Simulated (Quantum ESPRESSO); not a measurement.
# VS2 with spin–orbit coupling along several axes

Wanted: the anisotropy energy of VS2 and its cost.

Main program and level: Quantum ESPRESSO 7.5; PBE; plane waves with PseudoDojo 0.4.1 SR PBE standard potentials, then spin–orbit coupling on the fully relativistic files of the same set.

Report form: the programs' logs are mostly left out.

**1. The starting structure**

The structure is trigonal, space group P-3m1 (No. 164). The conventional cell has a = 3.270 Å, b = 3.270 Å, c = 5.933 Å, α = 90.00°, β = 90.00°, γ = 120.00°. Nearest to V lie 6 S at 2.36 Å. Nearest to S lie 3 V at 2.36 Å. Farther neighbours and most contacts between anions are not listed.

The cell comes from Materials Project 2023-11-01, a database of computed structures, and need not be the stable phase.

**2. Collinear run on scalar-relativistic files**

File pw.in:

```
&CONTROL
  calculation = 'scf'
  prefix = 'pwscf'
  outdir = './tmp'
  pseudo_dir = './pseudo'
  disk_io = 'low'
/
&SYSTEM
  ibrav = 0
  celldm(1) = 8
  nat = 3
  ntyp = 2
  ecutwfc = 71
  nbnd = 21
  occupations = 'smearing'
  smearing = 'fd'
  degauss = 0.00367493
  nspin = 2
  starting_magnetization(1) = 0.1538
  starting_magnetization(2) = 0
/
&ELECTRONS
  conv_thr = 6d-11
  electron_maxstep = 150
  mixing_beta = 0.3
/
ATOMIC_SPECIES
V      50.9415 V.upf
S      32.0600 S.upf
CELL_PARAMETERS alat
   0.7723464748984    0.0000000000000    0.0000000000000
  -0.3861732374610    0.6688716677888    0.0000000000000
   0.0000000000000    0.0000000000000    1.4014850903811
ATOMIC_POSITIONS crystal
V       0.0000000000    0.0000000000    0.0000000000
S       0.6666666700    0.3333333300    0.7606233300
S       0.3333333300    0.6666666700    0.2393766700
K_POINTS automatic
8 8 4 0 0 0
```

Launch:

```
> OMP_NUM_THREADS=1 mpirun -n 4 pw.x -nk 4 -in pw.in > pw.out
```

The job ended after 32 s (4 MPI ranks of Arm Neoverse V2, shared host; peak memory 0.38 GiB; 2.1 min of CPU time).

Spin moment in the atom's sphere by atom:

| atom | spin moment in the atom's sphere (μB) |
| --- | --- |
| V1 | 0.736 |
| S2 | -0.049 |
| S3 | -0.049 |

Read from the output:

- smearing term TS: 0.01118 eV
- magnetization: 0.768 μB
- absolute magnetization: 1.053 μB
- final state: ferromagnetic

**3. One pass along [001] on 5×5×2**

Each pass runs in a folder of its own that holds a copy of a collinear save from that input. The collinear spin density is turned to the axis, and its potential is diagonalised once with spin–orbit coupling on fully relativistic PseudoDojo files; the sums over occupied states, with the smearing term, are then compared.

File pass.in:

```
&CONTROL
  calculation = 'nscf'
  prefix = 'pwscf'
  outdir = './tmp'
  pseudo_dir = './pseudo_fr'
  disk_io = 'nowf'
/
&SYSTEM
  ibrav = 0
  celldm(1) = 8
  nat = 3
  ntyp = 2
  ecutwfc = 71
  nbnd = 40
  occupations = 'smearing'
  smearing = 'fd'
  degauss = 0.00367493
  noncolin = .true.
  lspinorb = .true.
  lforcet = .true.
  starting_magnetization(1) = 0.1538
  angle1(1) = 0
  angle2(1) = 0
  starting_magnetization(2) = 0
  angle1(2) = 0
  angle2(2) = 0
/
&ELECTRONS
  conv_thr = 6d-11
  electron_maxstep = 150
  mixing_beta = 0.3
  startingpot = 'file'
  startingwfc = 'random'
  diago_thr_init = 1d-09
  diago_full_acc = .true.
/
ATOMIC_SPECIES
V      50.9415 V.upf
S      32.0600 S.upf
CELL_PARAMETERS alat
   0.7723464748984    0.0000000000000    0.0000000000000
  -0.3861732374610    0.6688716677888    0.0000000000000
   0.0000000000000    0.0000000000000    1.4014850903811
ATOMIC_POSITIONS crystal
V       0.0000000000    0.0000000000    0.0000000000
S       0.6666666700    0.3333333300    0.7606233300
S       0.3333333300    0.6666666700    0.2393766700
K_POINTS automatic
5 5 2 0 0 0
```

Launch:

```
> OMP_NUM_THREADS=1 mpirun -n 4 pw.x -nk 4 -in pass.in > pass.out
```

Elapsed: 20 s, on 4 MPI ranks; peak memory 0.36 GiB; 78 s of CPU time.

**4. One pass along [100] on 5×5×2**

Edit pass.in of step 3 so:

```diff
@@ -21,6 +21,6 @@
   starting_magnetization(1) = 0.1538
-  angle1(1) = 0
+  angle1(1) = 90
   angle2(1) = 0
   starting_magnetization(2) = 0
-  angle1(2) = 0
+  angle1(2) = 90
   angle2(2) = 0
```

Elapsed: 33 s, on 4 MPI ranks; peak memory 0.36 GiB; 2.2 min of CPU time.

**5. One pass along [001] on 8×8×4**

Edit pass.in of step 4 so:

```diff
@@ -21,6 +21,6 @@
   starting_magnetization(1) = 0.1538
-  angle1(1) = 90
+  angle1(1) = 0
   angle2(1) = 0
   starting_magnetization(2) = 0
-  angle1(2) = 90
+  angle1(2) = 0
   angle2(2) = 0
@@ -48,2 +48,2 @@
 K_POINTS automatic
-5 5 2 0 0 0
+8 8 4 0 0 0
```

It took 52 s on 4 MPI ranks; peak memory 0.36 GiB; 3.4 min of CPU time.

**6. One pass along [100] on 8×8×4**

Edit pass.in of step 5 so:

```diff
@@ -21,6 +21,6 @@
   starting_magnetization(1) = 0.1538
-  angle1(1) = 0
+  angle1(1) = 90
   angle2(1) = 0
   starting_magnetization(2) = 0
-  angle1(2) = 0
+  angle1(2) = 90
   angle2(2) = 0
```

The job ended after 1.9 min (4 MPI ranks; peak memory 0.36 GiB).

**7. One pass along [001] on 12×12×6**

Edit pass.in of step 6 so:

```diff
@@ -21,6 +21,6 @@
   starting_magnetization(1) = 0.1538
-  angle1(1) = 90
+  angle1(1) = 0
   angle2(1) = 0
   starting_magnetization(2) = 0
-  angle1(2) = 90
+  angle1(2) = 0
   angle2(2) = 0
@@ -48,2 +48,2 @@
 K_POINTS automatic
-8 8 4 0 0 0
+12 12 6 0 0 0
```

It took 2.3 min on 4 MPI ranks; peak memory 0.36 GiB.

**8. One pass along [100] on 12×12×6**

Edit pass.in of step 7 so:

```diff
@@ -21,6 +21,6 @@
   starting_magnetization(1) = 0.1538
-  angle1(1) = 0
+  angle1(1) = 90
   angle2(1) = 0
   starting_magnetization(2) = 0
-  angle1(2) = 0
+  angle1(2) = 90
   angle2(2) = 0
```

Elapsed: 5.5 min, on 4 MPI ranks; peak memory 0.36 GiB.

**9. The smearing term**

The sum of energies times occupations is what pw.x prints as eband (for fewer than 100 k points). With Fermi–Dirac smearing the quantity to compare holds −TS as well, computed here from the energies and weights in the run's XML file (meV a cell, from the first axis, mesh 12×12×6):

```csv
axis,plain sum,−TS,free energy
[001],0.0000,0.0000,0.0000
[100],-0.0103,-0.0097,-0.0200
```

**10. Spin–orbit coupling, moments along [001]**

Fully relativistic PseudoDojo files and two-component spinors; the moments start along the axis and are free to turn.

File pw.in:

```
&CONTROL
  calculation = 'scf'
  prefix = 'pwscf'
  outdir = './tmp'
  pseudo_dir = './pseudo_fr'
  disk_io = 'nowf'
/
&SYSTEM
  ibrav = 0
  nat = 3
  ntyp = 2
  ecutwfc = 71
  nbnd = 40
  occupations = 'smearing'
  smearing = 'fd'
  degauss = 0.00367493
  noncolin = .true.
  lspinorb = .true.
  starting_magnetization(1) = 0.1538
  angle1(1) = 0
  angle2(1) = 0
  starting_magnetization(2) = 0
/
&ELECTRONS
  conv_thr = 6d-11
  electron_maxstep = 150
  mixing_beta = 0.3
/
ATOMIC_SPECIES
V      50.9415 V.upf
S      32.0600 S.upf
CELL_PARAMETERS angstrom
   3.2696652275    0.0000000000    0.0000000000
  -1.6348326138    2.8316131489    0.0000000000
   0.0000000000    0.0000000000    5.9330717700
ATOMIC_POSITIONS crystal
V       0.0000000000    0.0000000000    0.0000000000
S       0.6666666700    0.3333333300    0.7606233300
S       0.3333333300    0.6666666700    0.2393766700
K_POINTS automatic
8 8 4 0 0 0
HUBBARD {ortho-atomic}
U V-3d 0.0001
```

Launch:

```
> OMP_NUM_THREADS=1 mpirun -n 4 pw.x -nk 4 -in pw.in > pw.out
```

Run time: 74 s. Hardware: 4 MPI ranks; peak memory 0.7 GiB; 4.9 min of CPU time.

Spin moment in the atom's sphere by atom:

```csv
atom,x (μB),y (μB),z (μB),size
V1,0.000,0.000,0.735,0.735
S2,0.000,0.000,-0.049,0.049
S3,0.000,0.000,-0.049,0.049
```

This step gave:

* smearing term TS: 0.01113 eV
* magnetization: 0, 0, 0.767 μB
* absolute magnetization: 1.051 μB
* final state: ferromagnetic

Orbital moments, from the spinor occupation matrices of the projected shells that the run saves (a U of 0.0001 eV is typed only to have them written):

```csv
atom,"spin moment along the axis, in the sphere (μB)","orbital moment along the axis, projected shell (μB)"
V1,0.735,-0.010
```

**11. Spin–orbit coupling, moments along [100]**

Edit pw.in of step 10 so:

```diff
@@ -19,3 +19,3 @@
   starting_magnetization(1) = 0.1538
-  angle1(1) = 0
+  angle1(1) = 90
   angle2(1) = 0
```

Wall time 2.7 min (4 MPI ranks); peak memory 1 GiB; 11 min of CPU time.

Spin moment in the atom's sphere by atom:

```
atom  x (μB)  y (μB)  z (μB)   size
  V1   0.735   0.000   0.000  0.735
  S2  -0.049   0.000   0.000  0.049
  S3  -0.049   0.000   0.000  0.049
```

Numbers from this step:

```
smearing term TS       : 0.01114 eV
magnetization          : 0.767, 0, 0 μB
absolute magnetization : 1.051 μB
final state            : ferromagnetic
```

Orbital moments, from the spinor occupation matrices of the projected shells that the run saves:

```csv
atom,"spin moment along the axis, in the sphere (μB)","orbital moment along the axis, projected shell (μB)"
V1,0.735,-0.013
```

**12. Anisotropy**

A pass yields neither state nor moment: for the force theorem these columns are the collinear run's. Anisotropy, by row:

| way | mesh | axis | state | energy less the first axis' (meV a primitive cell) | largest spin moment (μB) | CPU time (s) |
| --- | --- | --- | --- | --- | --- | --- |
| force theorem | 5x5x2 | [001] | ferromagnetic | 0 | 0.7363 | 77.61 |
| force theorem | 5x5x2 | [100] | ferromagnetic | 0.01383 | 0.7363 | 132 |
| force theorem | 8x8x4 | [001] | ferromagnetic | 0 | 0.7363 | 206.8 |
| force theorem | 8x8x4 | [100] | ferromagnetic | -0.01561 | 0.7363 | 449.6 |
| force theorem | 12x12x6 | [001] | ferromagnetic | 0 | 0.7363 | 553.9 |
| force theorem | 12x12x6 | [100] | ferromagnetic | -0.01996 | 0.7363 | 1330 |
| self-consistent | 8x8x4 | [001] | ferromagnetic | 0 | 0.7348 | 294.7 |
| self-consistent | 8x8x4 | [100] | ferromagnetic | -0.01293 | 0.7351 | 643.1 |

**13. Summary of results**

| Property | Result |
| --- | --- |
| state | ferromagnetic |
| largest spin moment | 0.735 μB |
| easy axis of those tried, on this mesh | not resolved |
| energy along [100] less [001] (self-consistent) | -0.0129 meV a primitive cell, -0.038 MJ/m³ |
| orbital moment of V1 along its spin, axis [001] | -0.0103 μB |

In words: On 12×12×6, leaving out the smearing term would shift a difference by 0.0097 meV, against 0.020 meV for the largest. The orbital moment of the largest spin is almost quenched. Differences this small usually change with the mesh, so the easy axis is taken as not resolved. By the force theorem the difference for the second axis goes 0.014 meV on 5×5×2, -0.016 meV on 8×8×4 and -0.020 meV on 12×12×6, so it has not settled with the mesh. Self-consistent runs on 8×8×4 give -0.013 meV in 16 min of CPU time; the passes of the force theorem on 12×12×6 give -0.020 meV in 31 min. Shape anisotropy is not included. The moments were started parallel in the primitive cell; if the crystal orders otherwise, its anisotropy is another. No Hubbard term acts here. In such compounds local and semilocal functionals without one often delocalise the d electrons, and can shrink or lose moments and miss the size, sign and order of the couplings. The cutoff lies under the 84 Ry that these files are usually run at.

[Logs and program files are shortened in this print: banners, set-up blocks, solver, clock and traceback lines can be left out without a mark of their own.]

[Logs are printed without paths, hosts, clocks, repeated set-up lines and the standing remarks that a program may print on its own settings, such as how far it seeks lower states.]

[Hosts, paths, dates, database ids (printed as entryN), source tags and the programs' standing remarks are cut or masked in the printed files.]

[Where a cell is said to come from a database of computed structures, the database is the Materials Project.]
